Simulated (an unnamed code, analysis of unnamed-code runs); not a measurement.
# F+ centre in corundum: optical absorption band against experiment, part 2 of 2

Aim: the optical absorption band of the F+ centre in corundum, to be set beside the measurement. Set-up: PBEsol, 80-site cell, PBEsol lattice, 420 eV, k: the zone centre alone. The model is a cell of 80 host atoms with 1 O taken out. The excitation energy is a difference of total energies with one electron moved up within one spin channel. A local or semilocal functional is the cheapest first rung.

unnamed code; PBEsol, 80-site cell, PBEsol lattice, 420 eV, k: the zone centre alone.

So far: Set-up; Relaxation, charge +1.

### 3. Ground state

Both spins' levels are needed to pick the two between which the electron moves, so the ground state is solved with empty bands.

This step: plane-wave PAW DFT, PBEsol; single point of a defect supercell.

Contents of ground/input.yaml:

```yaml
crystal:
  lattice:
    - [4.77379118, 2.75614962, 8.67639445]
    - [-4.77379118, 2.75614962, 8.67639445]
    - [0.0, -5.51229925, 8.67639445]
  atoms:
    - { symbol: Al, position: [0.17490205, 0.177836184, 0.175091209] }
    - { symbol: Al, position: [0.073769762, 0.074525137, 0.072184835] }
[... 5 atom lines left out ...]
    - { symbol: O, position: [0.225804647, 0.020443607, 0.377849776] }
[... 6 atom lines left out ...]
    - { symbol: O, position: [0.278183588, 0.474203713, 0.625186577] }
[... 7 atom lines left out ...]
    - { symbol: Al, position: [0.3202197, 0.830205699, 0.313772114] }
    - { symbol: Al, position: [0.4297803, 0.936227886, 0.419794301] }
[... 1 atom line left out ...]
    - { symbol: O, position: [0.127636867, 0.777099351, 0.47278972] }
    - { symbol: O, position: [0.469466222, 0.626809583, 0.282990267] }
[... 3 atom lines left out ...]
    - { symbol: Al, position: [0.164515602, 0.672287616, 0.683754798] }
[... 3 atom lines left out ...]
    - { symbol: O, position: [0.280533778, 0.967009733, 0.623190417] }
[... 1 atom line left out ...]
    - { symbol: O, position: [0.471816412, 0.624813423, 0.775796287] }
[... 27 atom lines left out ...]
    - { symbol: O, position: [0.622363133, 0.77721028, 0.472900649] }
[... 3 atom lines left out ...]
    - { symbol: O, position: [0.524195353, 0.872150224, 0.229556393] }
[... 1 atom line left out ...]
    - { symbol: Al, position: [0.585484398, 0.566245202, 0.577712384] }
[... 7 atom lines left out ...]
    - { symbol: O, position: [0.527963853, 0.875355366, 0.721223772] }
total_charge: 1
basis:
  ecutwfc: 420
  xc_grid: 2
hamiltonian:
  xc: pbesol
kpoints:
  mp_grid: { grid: [1, 1, 1] }
magnetization:
  spin_polarized: true
  initial_magnetization: 1
  spin_locking: { lock_magnetization: hard }
scf:
  occupations: { method: fermi_dirac, width: 0.01 }
  max_iter: 120
  n_extra_bands: 20
  lower_state_search: "off"
output:
  forces: true
  eigenvalues: true
  eigenstates: { localisation: true }
checkpoint:
  read: "../relax.run"
  write: "../ground.run"
  compress: false
  write_wavefunctions: true
  write_every: 100000
```

The run is started by

```bash
> dft run input.yaml --threads 2 --pin off --max-ram 3768MiB --backend cpu --events-out ev --progress --plain --runs-dir out
```

Numbers of over 12 decimals in the logs are rounded to 6 here.

Log:

```text
[...]
Warning: the band count 209 (scf.n_extra_bands) hosts the net moment |M| = 1.0000 μB (N_el = 377) but caps the reachable moment at 2·n_bands − N_el = 41.0000 μB, below the 268 bands that the automatic rule leaves for it — a moment growing past the seed, or [...]
[...]
Crystal: 79 atoms, lattice volume = 684.947 Å³
Basis set: ecut = 420 eV, 13367 PW (Γ), exchange–correlation on 144×144×144 points (8 copies of the dense FFT grid, shifted against one another)
Bands: 209, of which v1, the nominal top of the filled ones, is band 189 counted from 1 (188 counted from 0)
Symmetry: 2 space group operations
[...]
k-points: 1
[...]
Starting moments: Σ|m| = 1 μB on 79 of 79 sites; this step starts from the density that it was given
[...]
--- Forces (eV/Å), atoms counted from 1 ---
  atom   1  Al     0.01679068     0.01266857     0.00111131
  atom   2  Al     0.00438604     0.00133581     0.00677675
  [... 5 atoms left out ...]
  atom   8  O     -0.00001284    -0.00838521    -0.00141525
  [... 14 atoms left out ...]
  atom  23  Al     0.01556847    -0.00230228    -0.01654009
  atom  24  Al    -0.00579040    -0.01463383     0.01654009
  [... 1 atom left out ...]
  atom  26  O     -0.00803622    -0.00357645    -0.00111772
  atom  27  O      0.00831324    -0.00273233    -0.00067114
  [... 3 atoms left out ...]
  atom  31  Al    -0.00465829    -0.00925181     0.00220117
  [... 3 atoms left out ...]
  atom  35  O     -0.00179035    -0.00856564     0.00067114
  [... 29 atoms left out ...]
  atom  65  O      0.00711540     0.00517134     0.00111772
  [... 3 atoms left out ...]
  atom  69  O      0.00726823    -0.00418149     0.00141525
  [... 1 atom left out ...]
  atom  71  Al     0.01034145    -0.00059171    -0.00220117
  [... 8 atoms left out ...]
  max |Σ_I F_I| component: 1.27e-5 eV/Å
--- Band table (eV) ---
[...]
[key lines of the parts left out:]
SCF converged after 2 iterations
Magnetization: 1.0000 μB (189.0000 up, 188.0000 down)
Free energy (F): -43275.638792 eV
Fermi energy:    10.473834 (↑ 11.765357, ↓ 9.282096) eV
```

Elapsed: 13 s, on 2 threads of AMD EPYC 7R43, shared host; peak memory 1.2 GiB; 25 s of CPU time.

This step gave:

```
free energy                           : -43275.6388 eV
total moment                          : 1 μB
integral of the absolute spin density : 1.037 μB
spin contamination                    : 0.002066
```

States next to the filling edge at the first k-point, on the run's own zero (eigenstates.tsv). The participation number counts the atoms that a state is spread over, of 79; bands count from 0.

```
spin  band  energy (eV)  occupation  participation  largest share on  share
down   182        7.186        1.00           30.0               O16   0.07
down   183        7.198        1.00           24.9                O9   0.10
down   184        7.201        1.00           24.4               O18   0.09
down   185        7.360        1.00           44.9               O20   0.03
down   186        7.363        1.00           46.9               O18   0.04
down   187        7.408        1.00           45.7               O58   0.03
down   188       11.156        0.00           11.4              Al31   0.17
down   189       13.838        0.00           76.8              Al31   0.02
down   190       15.015        0.00           10.5              Al31   0.19
down   191       15.360        0.00           14.9              Al23   0.12
down   192       15.602        0.00           31.9               O27   0.07
  up   183        7.194        1.00           24.0                O9   0.09
  up   184        7.196        1.00           24.7               O18   0.09
  up   185        7.355        1.00           44.4               O20   0.03
  up   186        7.357        1.00           46.1               O18   0.04
  up   187        7.404        1.00           45.1               O58   0.04
  up   188        9.791        1.00           10.5              Al31   0.18
  up   189       13.739        0.00           78.1               O48   0.02
  up   190       14.251        0.00            8.0              Al31   0.23
  up   191       14.738        0.00           12.4              Al23   0.14
  up   192       15.209        0.00           20.0              Al23   0.10
  up   193       15.994        0.00           61.6               O58   0.03
```

Under PBEsol at the zone centre alone, the highest filled state is spin up, spread over 10 of 79 atoms, and the lowest empty one, 1.36 eV above it, is spin down, spread over 11 of 79 atoms.

The atoms' spheres hold 0.25 of the 1 μB, none over 0.03 μB.

### 4. Excited state at the ground state's structure

One electron is moved to the upper level and held there by its overlap; at the ground state's structure the energy difference is the vertical absorption.

This step: plane-wave PAW DFT, PBEsol; single point of a defect supercell.

excited/input.yaml, as its differences from ground/input.yaml of step 3:

```diff
@@ -45,4 +45,9 @@
 scf:
-  occupations: { method: fermi_dirac, width: 0.01 }
-  max_iter: 120
+  occupations:
+    method: fermi_dirac
+    width: 0.01
+    excite:
+      from: { channel: up, k: 0, band: v1, track: overlap }
+      to: { channel: up, k: 0, band: c1, track: overlap }
+  max_iter: 150
   n_extra_bands: 20
@@ -51,7 +56,5 @@
   forces: true
-  eigenvalues: true
-  eigenstates: { localisation: true }
 checkpoint:
-  read: "../relax.run"
-  write: "../ground.run"
+  read: "../ground.run"
+  write: "../excited.run"
   compress: false
```

Log:

```text
[...]
Crystal: 79 atoms, lattice volume = 684.947 Å³
Basis set: ecut = 420 eV, 13367 PW (Γ), exchange–correlation on 144×144×144 points (8 copies of the dense FFT grid, shifted against one another)
Bands: 209, of which v1, the nominal top of the filled ones, is band 189 counted from 1 (188 counted from 0)
Symmetry: 2 space group operations
[...]
k-points: 1
Excitation: hole v1 ↑ at k 0, (0, 0, 0); particle c1 ↑ at k 0, (0, 0, 0); 1.000000e0 electrons a cell; the bands as a deck names them, k counted from 0 among the points solved; in brackets its point in fractional reciprocal coordinates
[...]
--- Forces (eV/Å), atoms counted from 1 ---
  atom   1  Al    -0.20680158     0.26575553    -0.30553208
  atom   2  Al    -0.08773875     0.01021078    -0.13834870
  [... 5 atoms left out ...]
  atom   8  O      1.04560739    -0.71138533     0.11535298
  [... 14 atoms left out ...]
  atom  23  Al    -0.79295490     1.59360092    -1.60523730
  atom  24  Al    -0.98362143     1.48351954     1.60523730
  [... 1 atom left out ...]
  atom  26  O      0.76353201     0.11213924     1.03046612
  atom  27  O     -0.37040780    -0.50449228     0.75454520
  [... 3 atoms left out ...]
  atom  31  Al    -1.13175256    -2.17875882    -1.28731399
  [... 3 atoms left out ...]
  atom  35  O      0.62210703     0.06853642    -0.75454520
  [... 29 atoms left out ...]
  atom  65  O     -0.47888144    -0.60516850    -1.03046612
  [... 3 atoms left out ...]
  atom  69  O      0.09327407    -1.26121523    -0.11535298
  [... 1 atom left out ...]
  atom  71  Al     2.45273676    -0.10925295     1.28731399
  [... 8 atoms left out ...]
  max |Σ_I F_I| component: 1.76e-5 eV/Å
--- Band table (eV) ---
[...]
[key lines of the parts left out:]
Converged-ψ floor refinement (derivative, response, wavefunction or occupation consumer): ⟨swp⟩=1.5  Hψ=837  notcnv=0
SCF converged after 13 iterations
Magnetization: 1.0000 μB (189.0000 up, 188.0000 down)
Free energy (F): -43271.237966 eV
Fermi energy:    8.367069 (↑ 10.521695, ↓ 8.365726) eV  (of the remaining states, beside the excitation)
```

It took 33 s on 2 threads; peak memory 1.2 GiB; 63 s of CPU time.

Reading the cycles: dr2 is the Hartree energy of the density residual (eV), the measure of convergence; HF is the Harris–Foulkes estimate of the energy, which meets the free energy F at convergence.

This step gave:

```
free energy                           : -43271.2380 eV
total moment                          : 1 μB
integral of the absolute spin density : 1.040 μB
spin contamination                    : 3.30e-4
```

### 5. Outcome

The level that takes the electron spreads over a large part of the cell (78 of 79 atoms): it is diffuse or a band state, and this cell can't show whether it is bound to the centre. For the record: Vertical absorption energy: computed 4.40 eV, measured 4.8 eV (lower of two bands); 0.40 eV below the measurement.

[Logs are printed without paths, hosts, clocks, repeated set-up lines and the standing remarks that a program may print on its own settings, such as how far it seeks lower states.]

[Hosts, paths, dates, database ids (printed as entryN), source tags and the programs' standing remarks are cut or masked in the printed files.]

[For some hosts the program warned that the k-mesh of the response run may be too coarse for force constants and the static dielectric constant; such warnings are not shown here.]
